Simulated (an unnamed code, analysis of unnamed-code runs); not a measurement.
# LaBr3 (P6_3/m), nudged elastic band: V_Br hop (3.5 Å) (q = +1), part 3 of 5

Aim: the barrier of one jump in LaBr3 (P6_3/m) at charge +1: V_Br hop (3.5 Å). The model is a cell of 72 host atoms with 1 Br taken out; Br is the atom that moves.

unnamed code; plane-wave PAW DFT, PBEsol; nudged elastic band between two relaxed defect structures at fixed charge in a uniform background.

So far: The structure; Relaxation of the start point, charge +1; Relaxation of the end point, charge +1.

### Step 4. Nudged elastic band, charge +1

5 movable images are laid between the ends on a pair-potential path, which keeps atoms from colliding in the first guess. Each image feels the true force across the path and a spring force along it. The highest image is set to climb to the top of the path.

This step: plane-wave PAW DFT, PBEsol; nudged elastic band between two relaxed defect structures at fixed charge in a uniform background.

The input, qp1.neb/input.yaml:

```yaml
crystal:
  lattice:
    - [11.9114944, 6.87710455, 0.0]
    - [-11.91149445, 6.87710447, 0.0]
    - [0.0, 0.0, 13.31769232]
  atoms:
    - { symbol: La, position: [-0.00172443, 0.33331091, 0.24981466] }
    - { symbol: La, position: [0.33253445, -0.00298636, 0.25056121] }
    - { symbol: La, position: [0.67453647, 0.67905241, 0.24067715] }
    - { symbol: La, position: [-0.00026562, 0.665626, 0.08338104] }
    - { symbol: La, position: [0.33581442, 0.33416498, 0.08483574] }
    - { symbol: La, position: [0.66621821, 0.00334709, 0.0827399] }
    - { symbol: Br, position: [0.10217148, 0.59400041, 0.25084282] }
    - { symbol: Br, position: [0.4369001, 0.26065087, 0.25739236] }
    - { symbol: Br, position: [0.77492543, 0.93299044, 0.2478746] }
    - { symbol: Br, position: [0.18076006, 0.44041954, 0.08780708] }
    - { symbol: Br, position: [0.50867036, 0.10531727, 0.08509573] }
    - { symbol: Br, position: [0.84611461, 0.77631492, 0.07886211] }
    - { symbol: Br, position: [0.23077559, 0.07260188, 0.08466063] }
    - { symbol: Br, position: [0.55926445, 0.73796516, 0.08298453] }
    - { symbol: Br, position: [0.89591129, 0.40585866, 0.08306574] }
    - { symbol: Br, position: [0.15153041, 0.22312152, 0.24525687] }
    - { symbol: Br, position: [0.49193574, 0.89437142, 0.25106401] }
    - { symbol: Br, position: [0.81605928, 0.5603058, 0.25193893] }
    - { symbol: Br, position: [0.06823185, 0.83939013, 0.24976282] }
    - { symbol: Br, position: [0.4192471, 0.50372942, 0.2660735] }
    - { symbol: Br, position: [0.73744248, 0.17690866, 0.25085927] }
    - { symbol: Br, position: [0.2618505, 0.82321842, 0.08420328] }
    - { symbol: Br, position: [0.59657956, 0.49295057, 0.08313757] }
    - { symbol: Br, position: [0.92842548, 0.15988805, 0.0813848] }
    - { symbol: La, position: [-0.0017135, 0.33334023, 0.58418026] }
    - { symbol: La, position: [0.33253347, -0.00297676, 0.58341401] }
    - { symbol: La, position: [0.67465532, 0.67912114, 0.59332828] }
    - { symbol: La, position: [-0.00189132, 0.66455704, 0.41704987] }
    - { symbol: La, position: [0.31119375, 0.31247706, 0.4170631] }
    - { symbol: La, position: [0.66710166, 0.00079056, 0.41706326] }
    - { symbol: Br, position: [0.10218245, 0.5940192, 0.58323073] }
    - { symbol: Br, position: [0.43700091, 0.26068925, 0.57666388] }
    - { symbol: Br, position: [0.77494505, 0.93301502, 0.58620811] }
    - { symbol: Br, position: [0.17466876, 0.43520082, 0.4169945] }
    - { symbol: Br, position: [0.50775577, 0.1019701, 0.41699412] }
    - { symbol: Br, position: [0.83641328, 0.76441225, 0.41699597] }
    - { symbol: Br, position: [0.21978025, 0.06091641, 0.41700255] }
    - { symbol: Br, position: [0.56940798, 0.73661096, 0.41702446] }
    - { symbol: Br, position: [0.89332355, 0.40447379, 0.41701005] }
    - { symbol: Br, position: [0.15156801, 0.22316224, 0.5888249] }
    - { symbol: Br, position: [0.49194668, 0.89441924, 0.58303162] }
    - { symbol: Br, position: [0.81617146, 0.56039889, 0.5821574] }
    - { symbol: Br, position: [0.06825421, 0.83944177, 0.58429647] }
    - { symbol: Br, position: [0.4191767, 0.5036949, 0.56809284] }
    - { symbol: Br, position: [0.73745537, 0.17692742, 0.583252] }
    - { symbol: Br, position: [0.26048957, 0.82111691, 0.41700107] }
    - { symbol: Br, position: [0.92812557, 0.15761469, 0.41702048] }
    - { symbol: La, position: [0.00384695, 0.3368006, 0.91699831] }
    - { symbol: La, position: [0.33384218, 0.00031467, 0.91698855] }
    - { symbol: La, position: [0.66515609, 0.66664934, 0.91700775] }
    - { symbol: La, position: [-0.00024926, 0.66568945, 0.75071544] }
    - { symbol: La, position: [0.33588638, 0.33421996, 0.74926389] }
    - { symbol: La, position: [0.66621485, 0.00330919, 0.75138378] }
    - { symbol: Br, position: [0.10653787, 0.59604502, 0.91702182] }
    - { symbol: Br, position: [0.4390339, 0.26316789, 0.91705289] }
    - { symbol: Br, position: [0.76871025, 0.92927743, 0.91705292] }
    - { symbol: Br, position: [0.18082008, 0.44048876, 0.74622557] }
    - { symbol: Br, position: [0.50865771, 0.10533393, 0.74894837] }
    - { symbol: Br, position: [0.84616722, 0.77636877, 0.75519963] }
    - { symbol: Br, position: [0.23079795, 0.07262991, 0.74934828] }
    - { symbol: Br, position: [0.55933238, 0.73795833, 0.75100877] }
    - { symbol: Br, position: [0.89593288, 0.40587866, 0.75097294] }
    - { symbol: Br, position: [0.16018953, 0.23158095, 0.91703308] }
    - { symbol: Br, position: [0.4900468, 0.89668052, 0.91704015] }
    - { symbol: Br, position: [0.82402965, 0.56260377, 0.91703001] }
    - { symbol: Br, position: [0.07317433, 0.8423515, 0.9170632] }
    - { symbol: Br, position: [0.40476267, 0.50905162, 0.91704017] }
    - { symbol: Br, position: [0.7377863, 0.1789039, 0.91704056] }
    - { symbol: Br, position: [0.26185499, 0.8232372, 0.74979304] }
    - { symbol: Br, position: [0.59662516, 0.49295468, 0.75085549] }
    - { symbol: Br, position: [0.92844337, 0.159902, 0.75262953] }
total_charge: 1
basis:
  ecutwfc: 420
  xc_grid: 2
hamiltonian:
  xc: pbesol
kpoints:
  mp_grid: { grid: [1, 1, 1], shift: [0.25, 0.25, 0.25] }
scf:
  occupations: { method: fixed }
  max_iter: 150
output:
  forces: true
neb:
  images: 5
  f_tol: 0.04
  climbing: true
  initial_path: idpp
  max_iterations: 45
  order_check: false
  final_atoms:
    - { symbol: La, position: [0.00011522, 0.33541979, 0.25001956] }
    - { symbol: La, position: [0.33374246, -0.00242014, 0.2493805] }
    - { symbol: La, position: [0.66434678, 0.66739296, 0.25117653] }
[... 16 atom lines left out ...]
    - { symbol: Br, position: [0.40346406, 0.50828224, 0.2499149] }
[... 6 atom lines left out ...]
    - { symbol: La, position: [0.68903414, 0.68868616, 0.58368194] }
[... 1 atom line left out ...]
    - { symbol: La, position: [0.32552666, 0.32211793, 0.40729346] }
[... 2 atom lines left out ...]
    - { symbol: Br, position: [0.4306362, 0.26477549, 0.58370892] }
[... 1 atom line left out ...]
    - { symbol: Br, position: [0.18393293, 0.44065673, 0.41871888] }
[... 1 atom line left out ...]
    - { symbol: Br, position: [0.84833582, 0.77775816, 0.41182162] }
[... 1 atom line left out ...]
    - { symbol: Br, position: [0.56286879, 0.74022515, 0.42421145] }
[... 3 atom lines left out ...]
    - { symbol: Br, position: [0.82518947, 0.56563636, 0.58378933] }
[... 1 atom line left out ...]
    - { symbol: Br, position: [0.58060353, 0.49718331, 0.43273573] }
[... 7 atom lines left out ...]
    - { symbol: La, position: [0.32561935, 0.3222123, 0.76020812] }
[... 17 atom lines left out ...]
    - { symbol: Br, position: [0.58054033, 0.49717391, 0.73463663] }
    - { symbol: Br, position: [0.93186621, 0.1618117, 0.75109077] }
```

Command:

```
> dft run input.yaml --threads 4 --pin off --max-ram 14131MiB --backend cpu --events-out ev --progress --plain --runs-dir out
```

Numbers of over 12 decimals in the logs are rounded to 6 here.

The log of the run:

```text
[...]
Warning: neb: disabling space-group detection — the band's intermediate images generally break the endpoint symmetry, so the full k-mesh is solved, and no spatial operation symmetrises the density, except that a semilocal band can use its path's symmetry [...]
[...]
parallel-image band execution: 2 concurrent image workers
NEB image 0
Crystal: 71 atoms, lattice volume = 2181.880 Å³
Basis set: ecut = 420 eV, 42573 PW (Γ), exchange–correlation on 192×192×180 points (8 copies of the dense FFT grid, shifted against one another)
Bands: 355, of which v1, the nominal top of the filled ones, is band 284 counted from 1 (283 counted from 0)
Symmetry: 1 space group operations
k-points: 1
[...]
SCF iter   1: F=—  HF=-256086.997832 eV  |F-HF|=—  |Δ(HF+E_count)|=         —  Δρ=3.69e-3  dr2=4.82e-1  ethr=1.77e-3  ⟨swp⟩=6.0  Hψ=1408  notcnv=0  defer=43
[...]
SCF iter   8: F=-256086.939672 eV  HF=-256086.939672 eV  |F-HF|=8.89e-8  |Δ(HF+E_count)|=   1.82e-6  Δρ=1.19e-6  dr2=5.43e-8  ethr=1.76e-11  ⟨swp⟩=5.0  Hψ=1370  notcnv=0
SCF 1 converged in 8 iterations: F = -256086.939672 eV  dr2 = 5.43e-8
[...]
NSCF: frozen V_eff on 1 k-points
NEB image 6
SCF iter   1: F=—  HF=-256086.997758 eV  |F-HF|=—  |Δ(HF+E_count)|=         —  Δρ=3.69e-3  dr2=4.82e-1  ethr=1.77e-3  ⟨swp⟩=6.0  Hψ=1415  notcnv=0  defer=43
[...]
SCF iter   8: F=-256086.939538 eV  HF=-256086.939538 eV  |F-HF|=8.78e-8  |Δ(HF+E_count)|=   1.78e-6  Δρ=1.19e-6  dr2=5.45e-8  ethr=1.76e-11  ⟨swp⟩=5.0  Hψ=1370  notcnv=0
SCF 2 converged in 8 iterations: F = -256086.939538 eV  dr2 = 5.45e-8
[...]
NEB end point (image 0): max|allowed force component| = 1.866e-2 eV/Å (the criterion of neb.relax_end_points is 1.000e-2)
NEB end point (image 6): max|allowed force component| = 1.692e-2 eV/Å (the criterion of neb.relax_end_points is 1.000e-2)
NEB image 1
SCF iter   1: F=—  HF=-256086.851132 eV  |F-HF|=—  |Δ(HF+E_count)|=         —  Δρ=3.68e-3  dr2=4.84e-1  ethr=1.77e-3  ⟨swp⟩=6.0  Hψ=1409  notcnv=0  defer=40
[...]
SCF iter   8: F=-256086.791294 eV  HF=-256086.791294 eV  |F-HF|=9.65e-8  |Δ(HF+E_count)|=   1.95e-6  Δρ=1.18e-6  dr2=5.05e-8  ethr=1.76e-11  ⟨swp⟩=5.0  Hψ=1370  notcnv=0
SCF 3 converged in 8 iterations: F = -256086.791294 eV  dr2 = 5.05e-8
NEB image 2
SCF iter   1: F=—  HF=-256086.579989 eV  |F-HF|=—  |Δ(HF+E_count)|=         —  Δρ=3.68e-3  dr2=4.82e-1  ethr=1.77e-3  ⟨swp⟩=6.0  Hψ=1404  notcnv=0  defer=43
[...]
SCF iter   8: F=-256086.518893 eV  HF=-256086.518893 eV  |F-HF|=1.01e-7  |Δ(HF+E_count)|=   2.01e-6  Δρ=1.17e-6  dr2=4.70e-8  ethr=1.76e-11  ⟨swp⟩=5.0  Hψ=1370  notcnv=0
SCF 4 converged in 8 iterations: F = -256086.518893 eV  dr2 = 4.70e-8
NEB image 3
SCF iter   1: F=—  HF=-256086.332883 eV  |F-HF|=—  |Δ(HF+E_count)|=         —  Δρ=3.50e-3  dr2=3.89e-1  ethr=1.77e-3  ⟨swp⟩=6.0  Hψ=1294  notcnv=0  defer=45
[...]
SCF iter   8: F=-256086.391176 eV  HF=-256086.391175 eV  |F-HF|=7.89e-8  |Δ(HF+E_count)|=   2.20e-6  Δρ=1.22e-6  dr2=5.49e-8  ethr=1.76e-11  ⟨swp⟩=5.0  Hψ=1370  notcnv=0
SCF 5 converged in 8 iterations: F = -256086.391176 eV  dr2 = 5.49e-8
NEB image 4
SCF iter   1: F=—  HF=-256086.580835 eV  |F-HF|=—  |Δ(HF+E_count)|=         —  Δρ=3.68e-3  dr2=4.81e-1  ethr=1.77e-3  ⟨swp⟩=5.0  Hψ=1397  notcnv=0  defer=46
[...]
SCF iter   8: F=-256086.519729 eV  HF=-256086.519728 eV  |F-HF|=1.09e-7  |Δ(HF+E_count)|=   2.15e-6  Δρ=1.16e-6  dr2=4.57e-8  ethr=1.76e-11  ⟨swp⟩=5.0  Hψ=1370  notcnv=0
SCF 6 converged in 8 iterations: F = -256086.519729 eV  dr2 = 4.57e-8
NEB image 5
SCF iter   1: F=—  HF=-256086.840086 eV  |F-HF|=—  |Δ(HF+E_count)|=         —  Δρ=3.68e-3  dr2=4.83e-1  ethr=1.77e-3  ⟨swp⟩=6.0  Hψ=1416  notcnv=0  defer=42
[...]
SCF iter   8: F=-256086.780435 eV  HF=-256086.780435 eV  |F-HF|=9.98e-8  |Δ(HF+E_count)|=   2.01e-6  Δρ=1.17e-6  dr2=4.93e-8  ethr=1.76e-11  ⟨swp⟩=5.0  Hψ=1370  notcnv=0
SCF 7 converged in 8 iterations: F = -256086.780435 eV  dr2 = 4.93e-8
NEB iter   1: max|band force component| = 5.527e-1 eV/Å  barrier→ = 0.5485 eV  barrier← = 0.5484 eV  Δτ_max = 0.1968 Å  (56 SCF iters)
NEB image 1
[...]
iter 1 solved again at ethr=9.20e-6 eV; its pass at ethr=3.10e-3 eV (dr2=5.23e-2 eV) is discarded
[...]
SCF iter   7: F=-256086.827388 eV  HF=-256086.827388 eV  |F-HF|=1.04e-7  |Δ(HF+E_count)|=   7.81e-7  Δρ=9.84e-7  dr2=6.74e-8  ethr=1.76e-11  ⟨swp⟩=5.0  Hψ=1369  notcnv=0
SCF 8 converged in 7 iterations: F = -256086.827388 eV  dr2 = 6.74e-8
NEB image 2
[...]
SCF iter   8: F=-256086.613046 eV  HF=-256086.613046 eV  |F-HF|=1.40e-8  |Δ(HF+E_count)|=   2.68e-7  Δρ=6.31e-7  dr2=2.19e-8  ethr=1.76e-11  ⟨swp⟩=5.0  Hψ=1333  notcnv=0
SCF 9 converged in 8 iterations: F = -256086.613046 eV  dr2 = 2.19e-8
NEB image 3
[...]
SCF iter   8: F=-256086.509952 eV  HF=-256086.509952 eV  |F-HF|=1.61e-8  |Δ(HF+E_count)|=   3.23e-7  Δρ=7.76e-7  dr2=3.35e-8  ethr=1.76e-11  ⟨swp⟩=5.0  Hψ=1364  notcnv=0
SCF 10 converged in 8 iterations: F = -256086.509952 eV  dr2 = 3.35e-8
NEB image 4
[...]
SCF iter   8: F=-256086.610778 eV  HF=-256086.610778 eV  |F-HF|=1.27e-8  |Δ(HF+E_count)|=   2.39e-7  Δρ=6.30e-7  dr2=2.30e-8  ethr=1.76e-11  ⟨swp⟩=5.0  Hψ=1354  notcnv=0
SCF 11 converged in 8 iterations: F = -256086.610778 eV  dr2 = 2.30e-8
NEB image 5
[...]
SCF iter   7: F=-256086.822221 eV  HF=-256086.822221 eV  |F-HF|=7.16e-8  |Δ(HF+E_count)|=   5.47e-7  Δρ=9.82e-7  dr2=5.86e-8  ethr=1.76e-11  ⟨swp⟩=5.0  Hψ=1370  notcnv=0
SCF 12 converged in 7 iterations: F = -256086.822221 eV  dr2 = 5.86e-8
NEB iter   2: max|band force component| = 2.616e-1 eV/Å  barrier→ = 0.4297 eV  barrier← = 0.4296 eV  CI = image 3  Δτ_max = 0.0463 Å  (38 SCF iters)
NEB image 1
[...]
SCF iter   6: F=-256086.835482 eV  HF=-256086.835482 eV  |F-HF|=5.81e-8  |Δ(HF+E_count)|=   6.12e-7  Δρ=8.86e-7  dr2=4.58e-8  ethr=1.76e-11  ⟨swp⟩=5.0  Hψ=1352  notcnv=0
SCF 13 converged in 6 iterations: F = -256086.835482 eV  dr2 = 4.58e-8
NEB image 2
[...]
SCF iter   6: F=-256086.631055 eV  HF=-256086.631054 eV  |F-HF|=1.03e-7  |Δ(HF+E_count)|=   1.00e-6  Δρ=1.24e-6  dr2=9.29e-8  ethr=1.76e-11  ⟨swp⟩=4.0  Hψ=1558  notcnv=0
SCF 14 converged in 6 iterations: F = -256086.631055 eV  dr2 = 9.29e-8
NEB image 3
[...]
SCF 20 converged in 5 iterations: F = -256086.534590 eV  dr2 = 8.91e-8
NEB image 4
[...]
SCF iter   5: F=-256086.630983 eV  HF=-256086.630983 eV  |F-HF|=7.85e-8  |Δ(HF+E_count)|=   1.38e-7  Δρ=1.31e-6  dr2=8.45e-8  ethr=1.76e-11  ⟨swp⟩=5.0  Hψ=1370  notcnv=0
SCF 21 converged in 5 iterations: F = -256086.630983 eV  dr2 = 8.45e-8
NEB image 5
[...]
SCF iter   5: F=-256086.834736 eV  HF=-256086.834736 eV  |F-HF|=6.39e-8  |Δ(HF+E_count)|=   1.16e-7  Δρ=1.22e-6  dr2=6.80e-8  ethr=1.76e-11  ⟨swp⟩=5.0  Hψ=1370  notcnv=0
SCF 22 converged in 5 iterations: F = -256086.834736 eV  dr2 = 6.80e-8
NEB image 1
[...]
NEB image 2
[...]
NEB image 4
[...]
NEB image 5
[...]
NEB image 3
[...]
the band table was solved once a step of the walk had ended and its energy, with any forces and stress, was formed, with the checks that follow a solve (1791 applications of the Hamiltonian). They found nothing against the state; [...]
NEB iter   4: max|band force component| = 1.060e-2 eV/Å  barrier→ = 0.4051 eV  barrier← = 0.4049 eV  CI = image 3  Δτ_max = 0.0000 Å  (25 SCF iters)
SCF converged after 5 iterations
Free energy (F): -256086.534590 eV
[...]
Internal energy: -256086.534590 eV  (E = F + TS)
E sigma→0 (E₀):  -256086.534590 eV
Fermi energy:    4.699213 eV
[...]
--- Forces (eV/Å), atoms counted from 1 ---
  atom   1  La     0.00333544     0.00142321    -0.00156894
  atom   2  La    -0.00012174    -0.00141525    -0.00008435
  atom   3  La    -0.00516676     0.00604560    -0.00259971
  [... 16 atoms left out ...]
  atom  20  Br    -0.00068409     0.00165198    -0.00458010
  [... 6 atoms left out ...]
  atom  27  La     0.00349153    -0.00208207     0.00483786
  [... 1 atom left out ...]
  atom  29  La     0.00805700    -0.00224330     0.00532341
  [... 2 atoms left out ...]
  atom  32  Br    -0.00549726    -0.00230557     0.00207055
  [... 5 atoms left out ...]
  atom  38  Br     0.00030452     0.00114095    -0.00290517
  [... 3 atoms left out ...]
  atom  42  Br    -0.00065918    -0.00269712    -0.00148182
  [... 1 atom left out ...]
  atom  44  Br    -0.01037474     0.00244249    -0.00921056
  [... 7 atoms left out ...]
  atom  52  La     0.00440849    -0.00273297    -0.00251193
  [... 17 atoms left out ...]
  atom  70  Br    -0.00216599     0.00060082    -0.00283452
  [... 1 atom left out ...]
  max |Σ_I F_I| component: 1.82e-5 eV/Å
--- Band table (eV) ---
[...]
this run last wrote the band of iteration 4 to <dir>
--- NEB band (7 images, 4 band iterations, 151 SCF iterations) ---
  forward barrier  = 0.405082 eV
  backward barrier = 0.404949 eV
  climbing image's point = of an order that was not read
  energies are F+E_penalty+E_count in eV, relative to image 0
  image     s (Å)  Δ vs image 0  max|band force component| (eV/Å)
      0    0.0000      0.000000                                 —
      1    0.5266      0.103845                          5.331e-3
      2    1.0531      0.307943                          7.838e-3
  *   3    1.5797      0.405082                          9.865e-3
      4    2.1058      0.308689                          9.791e-3
      5    2.6320      0.104936                          1.060e-2
      6    3.1583      0.000134                                 —
  climbing-image geometry (image 3):
  cell:  # Å, volume = 2181.8799 Å³
    - [11.9114944, 6.87710455, 0.0]
    - [-11.91149445, 6.87710447, 0.0]
    - [0.0, 0.0, 13.31769232]
  atoms:
    - { symbol: La, position: [-0.000581, 0.335058, 0.249275] }
    - { symbol: La, position: [0.333294, -0.003531, 0.249685] }
    - { symbol: La, position: [0.668957, 0.676796, 0.243711] }
    - { symbol: La, position: [-0.002871, 0.663633, 0.083854] }
    - { symbol: La, position: [0.336016, 0.334856, 0.084018] }
    - { symbol: La, position: [0.666516, 0.003923, 0.082220] }
    - { symbol: Br, position: [0.102607, 0.593841, 0.250548] }
    - { symbol: Br, position: [0.438823, 0.261783, 0.254317] }
    - { symbol: Br, position: [0.775133, 0.934509, 0.245944] }
    - { symbol: Br, position: [0.178436, 0.440015, 0.085488] }
    - { symbol: Br, position: [0.509380, 0.105625, 0.084037] }
    - { symbol: Br, position: [0.842639, 0.773310, 0.081048] }
    - { symbol: Br, position: [0.231402, 0.071687, 0.084378] }
    - { symbol: Br, position: [0.559266, 0.738626, 0.082513] }
    - { symbol: Br, position: [0.894278, 0.405688, 0.083196] }
    - { symbol: Br, position: [0.149048, 0.220907, 0.240857] }
    - { symbol: Br, position: [0.492709, 0.897069, 0.250010] }
    - { symbol: Br, position: [0.814840, 0.560199, 0.254345] }
    - { symbol: Br, position: [0.069253, 0.838657, 0.248030] }
    - { symbol: Br, position: [0.410308, 0.504662, 0.254695] }
    - { symbol: Br, position: [0.738442, 0.179856, 0.249791] }
    - { symbol: Br, position: [0.262119, 0.821116, 0.084711] }
    - { symbol: Br, position: [0.596756, 0.493310, 0.083241] }
    - { symbol: Br, position: [0.927427, 0.160947, 0.080612] }
    - { symbol: La, position: [0.000647, 0.335545, 0.584096] }
    - { symbol: La, position: [0.330629, -0.005244, 0.584836] }
    - { symbol: La, position: [0.690010, 0.693367, 0.590882] }
    - { symbol: La, position: [-0.000646, 0.665550, 0.416670] }
    - { symbol: La, position: [0.310059, 0.307961, 0.409731] }
    - { symbol: La, position: [0.669027, 0.006202, 0.415943] }
    - { symbol: Br, position: [0.104313, 0.595029, 0.583372] }
    - { symbol: Br, position: [0.425790, 0.248462, 0.584137] }
    - { symbol: Br, position: [0.781646, 0.942600, 0.585990] }
    - { symbol: Br, position: [0.180114, 0.436792, 0.418030] }
    - { symbol: Br, position: [0.506621, 0.103356, 0.417466] }
    - { symbol: Br, position: [0.842681, 0.772131, 0.412273] }
    - { symbol: Br, position: [0.218309, 0.058542, 0.414427] }
    - { symbol: Br, position: [0.574028, 0.752051, 0.416746] }
    - { symbol: Br, position: [0.895663, 0.406119, 0.417382] }
    - { symbol: Br, position: [0.157570, 0.229249, 0.588490] }
    - { symbol: Br, position: [0.493224, 0.897618, 0.583205] }
    - { symbol: Br, position: [0.819975, 0.564475, 0.582726] }
    - { symbol: Br, position: [0.069070, 0.840283, 0.584520] }
    - { symbol: Br, position: [0.500183, 0.500113, 0.500894] }
    - { symbol: Br, position: [0.738873, 0.180398, 0.584071] }
    - { symbol: Br, position: [0.261013, 0.820679, 0.416595] }
    - { symbol: Br, position: [0.931001, 0.160984, 0.416228] }
    - { symbol: La, position: [0.002966, 0.337516, 0.916824] }
    - { symbol: La, position: [0.333451, -0.002780, 0.918520] }
    - { symbol: La, position: [0.664017, 0.666380, 0.916627] }
    - { symbol: La, position: [0.000518, 0.666038, 0.751504] }
    - { symbol: La, position: [0.331241, 0.324398, 0.757064] }
    - { symbol: La, position: [0.666600, 0.004717, 0.751032] }
    - { symbol: Br, position: [0.105755, 0.595363, 0.917539] }
    - { symbol: Br, position: [0.440812, 0.262523, 0.918291] }
    - { symbol: Br, position: [0.768544, 0.929539, 0.916324] }
    - { symbol: Br, position: [0.185214, 0.440970, 0.746360] }
    - { symbol: Br, position: [0.507229, 0.103906, 0.750740] }
    - { symbol: Br, position: [0.851015, 0.780339, 0.759825] }
    - { symbol: Br, position: [0.224739, 0.066638, 0.755154] }
    - { symbol: Br, position: [0.561208, 0.739439, 0.746266] }
    - { symbol: Br, position: [0.897378, 0.407238, 0.750196] }
    - { symbol: Br, position: [0.157443, 0.227981, 0.919637] }
    - { symbol: Br, position: [0.490613, 0.895464, 0.916746] }
    - { symbol: Br, position: [0.821663, 0.561183, 0.915343] }
    - { symbol: Br, position: [0.072581, 0.840164, 0.920151] }
    - { symbol: Br, position: [0.403211, 0.507916, 0.917485] }
    - { symbol: Br, position: [0.737876, 0.180019, 0.916030] }
    - { symbol: Br, position: [0.261445, 0.821176, 0.751017] }
    - { symbol: Br, position: [0.589975, 0.496425, 0.746538] }
    - { symbol: Br, position: [0.930703, 0.162382, 0.752647] }
```

It took 11 min on 4 threads of Intel Xeon 6975P-C (Granite Rapids), shared host; peak memory 8.2 GiB; 37 min of CPU time.

Reading the cycles: dr2 is the Hartree energy of the density residual (eV), the measure of convergence; HF is the Harris–Foulkes estimate of the energy, which meets the free energy F at convergence.

The path, image by image:

```
image  path (Å)  energy (eV)     Br44: x, y, z (Å)
    0     0.000       0.0000  -1.007, 6.347, 7.566
    1     0.527       0.1038  -0.680, 6.502, 7.298
    2     1.053       0.3079  -0.349, 6.689, 6.986
    3     1.580       0.4051   0.001, 6.879, 6.671
    4     2.106       0.3087   0.350, 7.069, 6.355
    5     2.632       0.1049   0.675, 7.258, 6.038
    6     3.158       0.0001   0.994, 7.412, 5.763
```

Read from the output:

- free energy: -256086.5346 eV
- barrier forward: 0.4051 eV
- barrier backward: 0.4049 eV
- end less start: 1.34e-4 eV
- hop length: 2.896 Å

(Continued in part 4 of 5.)

[Logs are printed without paths, hosts, clocks, repeated set-up lines and the standing remarks that a program may print on its own settings, such as how far it seeks lower states.]

[Hosts, paths, dates, database ids (printed as entryN), source tags and the programs' standing remarks are cut or masked in the printed files.]
